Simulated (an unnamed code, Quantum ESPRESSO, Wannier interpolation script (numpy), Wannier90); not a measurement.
# Do two codes agree on the Hall response of ZrRh?, part 2 of 2

The same cell of ZrRh goes through two programs. Which numbers are robust?

unnamed code, and Quantum ESPRESSO with Wannier90; PBE, plane waves, spinors with spin–orbit coupling; Wannier interpolation.

So far. Step 4 (Interpolation on dense meshes): On the meshes from coarse to fine the spin Hall component z:xy at 300 K reads 384, 383 and 378 (hbar/e) S/cm. The last step changes it by about 1 %, so at the Fermi energy the sum has settled for this model. Step 5 (SCF on spinors, Quantum ESPRESSO): The run, held to time reversal, converged; its Fermi energy lies at 19.08 eV on this program's zero.

## Step 9: Berry-phase sums

Level of this step: Wannier interpolation of PBE plane-wave DFT on spinors with spin-orbit coupling, PseudoDojo norm-conserving fully relativistic potentials; rigid bands, intrinsic parts (Wannier interpolation script (numpy)).

The same sums are made on Wannier90's model.

A script takes Wannier90's subspace and gauge as they are, with no iterations of its own, and reads the exact spin matrices. Pairs of states closer than 0.02 eV are damped in the spin and orbital sums (the key broadening serves the optics alone). Meshes are rounded to multiples of the Wannier mesh, and the results are averaged over the point group, which imposes its zeros and equalities. The key l_leaves_out drops the listed p shells from the orbital operator. 

Contents of berry.in:

```
seed = w
model = wannier90
reduce_mesh = true
fermi_energy = 19.08474
temperature = 300
threads = 2
electrons = 13
meshes = 24 24 24  52 52 52  76 76 76
outer_window = 11.82 57.57
frozen_window = 11.82 22.08
l_leaves_out = 2 5  # p shells of the metals
broadening = 0.2
```

Run with:

```sh
> python berry.py berry.in
```

The log of the run:

```text
Wannier interpolation of Berry-phase quantities

 bands 74, functions 36, k-points 64 (4 4 4), neighbours 6
 states in the outer window: 64 to 72; frozen: 16 to 22
 subspace: Omega_I = 32.8612 A^2 [...]; least singular value of the projections 3.80e-02; [...]; share on the trial orbitals 0.9677
 total spread 55.6576 A^2
   n      centre (A)                     spread (A^2)
   1    1.6275    1.6275    1.6275     2.4696
   2    1.6275    1.6275    1.6275     2.4696
   3    1.6275    1.6275    1.6275     2.5294
   4    1.6275    1.6275    1.6275     2.5294
   5    1.6275    1.6275    1.6275     2.5294
   6    1.6275    1.6275    1.6275     2.5294
[...]
sums are averaged over 96 operations of the point group (48 with time reversal)
 Fermi level of the model for 13 electrons at 300 K: 19.1067 eV (+22 meV from the typed one)
 model ready after 5 s

 anomalous Hall conductivity at the Fermi level (S/cm)
   mesh            T = 0: yz          zx          xy    |  T: yz          zx          xy       seconds   points summed
   24   24   24          0.0         0.0         0.0  |         0.0         0.0         0.0      16.3     13824
   52   52   52          0.0         0.0         0.0  |         0.0         0.0         0.0       6.5      5376
   76   76   76          0.0         0.0         0.0  |         0.0         0.0         0.0      16.9     14080
 mesh 24 24 24: spin Hall z:xy x:yz y:zx     411.0     411.0     411.0; orbital    2137.4    2137.4    2137.4; Nernst   0.000   0.000   0.000
 mesh 52 52 52: spin Hall z:xy x:yz y:zx     401.3     401.3     401.3; orbital    2131.9    2131.9    2131.9; Nernst   0.000   0.000   0.000
 mesh 76 76 76: spin Hall z:xy x:yz y:zx     399.0     399.0     399.0; orbital    2128.2    2128.2    2128.2; Nernst   0.000   0.000   0.000
 largest part removed by the averaging on the shifted mesh 24 24 24 (noise of model and mesh): ahc 0, shc 80, ohc 39

 at the Fermi level, T = 300 K: states below 12.999, density of states 1.841 /eV a cell
[...]
plasma energies xx yy zz (eV):    6.923    6.923    6.923
[...]
spin Hall conductivity ((hbar/e) S/cm); rows current, columns field
   x         0.0        0.0        0.0
             0.0        0.0      399.0
             0.0     -399.0        0.0
   y         0.0        0.0     -399.0
             0.0        0.0        0.0
           399.0        0.0        0.0
   z         0.0      399.0        0.0
          -399.0        0.0        0.0
             0.0        0.0        0.0
 orbital (atom-centred) Hall conductivity ((hbar/e) S/cm); rows current, columns field
   x         0.0        0.0        0.0
             0.0        0.0     2128.2
             0.0    -2128.2        0.0
   y         0.0        0.0    -2128.2
             0.0        0.0        0.0
          2128.2        0.0        0.0
   z         0.0     2128.2        0.0
         -2128.2        0.0        0.0
             0.0        0.0        0.0
[...]
done after 44 s
```

Elapsed: 45 s, on 2 threads of Arm Neoverse V2, shared host; peak memory 0.34 GiB.

Counting electrons on the dense mesh moves the Fermi energy by +22 meV from the typed one; the mesh and smearing of the self-consistent run and the miss of the model all enter. All sums of the script use the moved value.

The model follows the run's bands within 1.5 eV of the Fermi energy to 22 meV r.m.s. and 97 meV at worst, inside the 50 and 400 meV that were set as limits.

On the meshes from coarse to fine the spin Hall component z:xy at 300 K reads 411, 401 and 399 (hbar/e) S/cm. The last step changes it by under 1 %, so at the Fermi energy the sum has settled for this model.

## Step 10: Side by side

Potentials: PAW in the unnamed code, norm-conserving in Quantum ESPRESSO. Cutoffs 420 and 1020.4 eV, self-consistent meshes 7×7×7 and 7×7×7, smearing 0.05 and 0.05 eV.

```csv
quantity,unnamed code,Quantum ESPRESSO
spin Hall conductivity ((hbar/e) S/cm),378,399
"miss along the path near the Fermi energy, r.m.s. (eV)",0.02756,0.0218
```

The runs together, line z:xy. The spin Hall conductivity, z:xy by shift of the Fermi energy, zero at the neutral filling; values in (hbar/e) S/cm:

| shift of the Fermi energy (eV) | unnamed code | Quantum ESPRESSO |
| --- | --- | --- |
| -1.50 | 109 | 121 |
| -1.40 | 110 | 122 |
| -1.35 | 112 | 122 |
| -1.25 | 122 | 132 |
| -1.20 | 130 | 143 |
| -1.10 | 157 | 173 |
| -1.00 | 184 | 192 |
| -0.95 | 170 | 178 |
| -0.85 | 166 | 177 |
| -0.75 | 210 | 228 |
| -0.70 | 261 | 284 |
| -0.60 | 525 | 575 |
| -0.55 | 816 | 875 |
| -0.45 | 1037 | 1002 |
| -0.35 | 532 | 541 |
| -0.30 | 512 | 532 |
| -0.20 | 474 | 497 |
| -0.10 | 398 | 424 |
| -0.05 | 378 | 401 |
| 0.00 | 378 | 399 |
| 0.05 | 371 | 386 |
| 0.10 | 363 | 368 |
| 0.20 | 322 | 322 |
| 0.30 | 280 | 278 |
| 0.35 | 252 | 249 |
| 0.45 | 160 | 158 |
| 0.55 | 4.7 | -10.7 |
| 0.60 | -36.2 | -49.5 |
| 0.70 | 25.8 | 39.4 |
| 0.75 | 68.7 | 86.7 |
| 0.85 | 149 | 176 |
| 0.95 | 296 | 338 |
| 1.00 | 326 | 347 |
| 1.10 | 260 | 283 |
| 1.20 | 349 | 364 |
| 1.25 | 219 | 183 |
| 1.35 | -52.1 | -103 |
| 1.40 | -70.9 | -123 |
| 1.50 | -161 | -163 |

## Step 11: A check by hand

The volume an atom is 17.24 Å³, and its cube root, d = 2.58 Å, serves as a length scale. One conductance quantum over that length gives (e²/h)/d = 3.874×10⁻⁵ S / 2.58×10⁻⁸ cm = 1502 S/cm. The computed 399 (ħ/e) × S/cm is 0.27 of that. For a sample with a resistivity of 50 μΩ cm (σ = 2×10⁴ S/cm, a value assumed for the example) the spin Hall angle, θ = (2e/ħ) σ_s/σ, would be 2 × 399/20000 = 4.0 %; authors who leave out the factor 2 quote half of that.

## Step 12: Outcome

| Quantity | Value |
| --- | --- |
| spin Hall conductivity, the unnamed code | 378 (hbar/e) S/cm |
| spin Hall conductivity, Quantum ESPRESSO | 399 (hbar/e) S/cm |

The spin Hall conductivities, 378 and 399, differ by 5.3 % of the larger. Along the transition series the intrinsic spin Hall conductivity tends to be negative up to about seven s and d electrons an atom and positive beyond, following the sign of L·S. This crystal has 6.5, near the change of sign. Over the scan the two curves (z:xy) lie furthest apart at a shift of -0.55 eV (816 against 875), which is 5.1 % of the larger curve's peak. Both models are summed by one script on like meshes, so this tests the states and the Wannier functions, not the sum. The spin operators differ too: projected for the unnamed code, exact for Quantum ESPRESSO. postw90, at 0 K, on coarse meshes and at the typed Fermi energy (-22 meV from the one used above), gives a spin Hall component z:xy of -162 on 12×12×12; sums at 0 K on such meshes scatter, so these are rough checks. The orbital Hall values in the logs, 2034 and 2128, rest on different operators (the key l_leaves_out is set in one alone) and can't be compared. Only the intrinsic part is computed; wherever there are carriers, scattering adds side-jump and skew parts of either sign.

[Logs and program files are shortened in this print: banners, set-up blocks, solver, clock and traceback lines can be left out without a mark of their own.]

[Logs are printed without paths, hosts, clocks, repeated set-up lines and the standing remarks that a program may print on its own settings, such as how far it seeks lower states.]

[Hosts, paths, dates, database ids (printed as entryN), source tags and the programs' standing remarks are cut or masked in the printed files.]

[Where a cell is said to come from a database of computed structures, the database is the Materials Project.]

[Lattice constants of own cells that a recipe calls measured were typed without a cited source.]

[This study's Quantum ESPRESSO runs used version 7.5.]
